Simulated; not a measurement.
Entries from a set of simulations; values are calculated unless marked as measured.

### Quasiparticle gap of CsSnBr3 (Pm-3m)

Symmetry: Pm-3m, No. 221, cubic system. Conventional cell: a = 5.796 Å, b = 5.796 Å, c = 5.796 Å, α = 90.00°, β = 90.00°, γ = 90.00°. Cs has 12 Br at 4.10 Å nearest. Nearest to Sn lie 6 Br at 2.90 Å. Br has 2 Sn at 2.90 Å and 4 Cs at 4.10 Å nearest. Farther neighbours and most contacts between anions are not listed.

```yaml
method: G0W0 on HSE06, plane waves, PAW (and 1 further level or step)
program: unnamed code
settings_of_one_run: cutoff 420 eV, 4×4×4 k-mesh, default PAW, empty bands 455, screening cutoff 102 eV, screening contour deformation, QP bands (v2, c2)
cost: 2 runs, 80 s in all on 1 × NVIDIA H100 80GB HBM3 (shared by 6 runs) with 3 threads of AMD EPYC 7R13 (Zen 3), shared host (the runs of this entry)
notes: In doubt: masses and optical values from hybrid runs of this build are listed as unsure (in some of the runs), which bears on the screening that GW takes from such a start. Geometry: measured lattice cell, ions relaxed with PBE; the structure entry is the Materials Project’s. Limits: no spin-orbit coupling. No second run with other bands and screening cutoff is shown, so the distance to the basis limit is not known. On another start, G0W0@PBE runs of this series (4×4×4 mesh, soft_2 PAW; not shown as steps) give 0.616 eV with 182 bands and 51 eV, 0.828 eV with 477 bands and 102 eV and 0.944 eV with 1001 bands and 170 eV. The program doubts an edge level of G0W0@PBE with 182 bands (4×4×4, soft_2 PAW). The differences hold parts that these runs do not separate: finite bands, cutoffs and mesh, points of the zone that were not corrected, the start of G0W0, spin-orbit coupling missing from it, static nuclei, no electron-hole attraction, and what each experiment reads as the gap. How much each gives is not known from the steps shown.
hse06_gap_over_mesh_and_listed_points: 0.797 eV, direct, at k = (0.500, 0.500, 0.500)
g0w0_hse06_gap_over_3_of_10_irreducible_mesh_points: 1.151 eV, direct, at k = (-0.500, -0.500, -0.500)
gw_settings: 4×4×4 mesh, 455 empty bands, screening to 102 eV
known_limits: finite bands, screening cutoff and k mesh; no spin-orbit coupling in G0W0
```

Over 3 of 10 irreducible mesh points the G0W0 gap is 1.151 eV, direct, at k = (-0.500, -0.500, -0.500). The HSE06 gap of this run on the mesh is 0.797 eV. The two states that bound the G0W0 gap lie that far apart at the start, so the correction of the gap is 1.151 − 0.797 = +0.354 eV. The valence state moves by 4.449 − 4.668 = −0.219 eV and the conduction state by 5.600 − 5.465 = +0.135 eV, on the run's own scale; how far single levels stand from their limit in bands is not shown.

[Paths, hosts, dates, memory and timing lines, banners, echoed tables and standing remarks are left out of the program output.]

[Logs are printed without paths, hosts, clocks, repeated set-up lines and the standing remarks that a program may print on its own settings, such as how far it seeks lower states.]

[Runs of the session that timed out or met a known fault of the program may be left out.]

[Cells called generated may have been cut or substituted from an entry of the Crystallography Open Database or the Materials Project.]

[Hosts, paths, dates, database ids (printed as entryN), source tags and the programs' standing remarks are cut or masked in the printed files.]
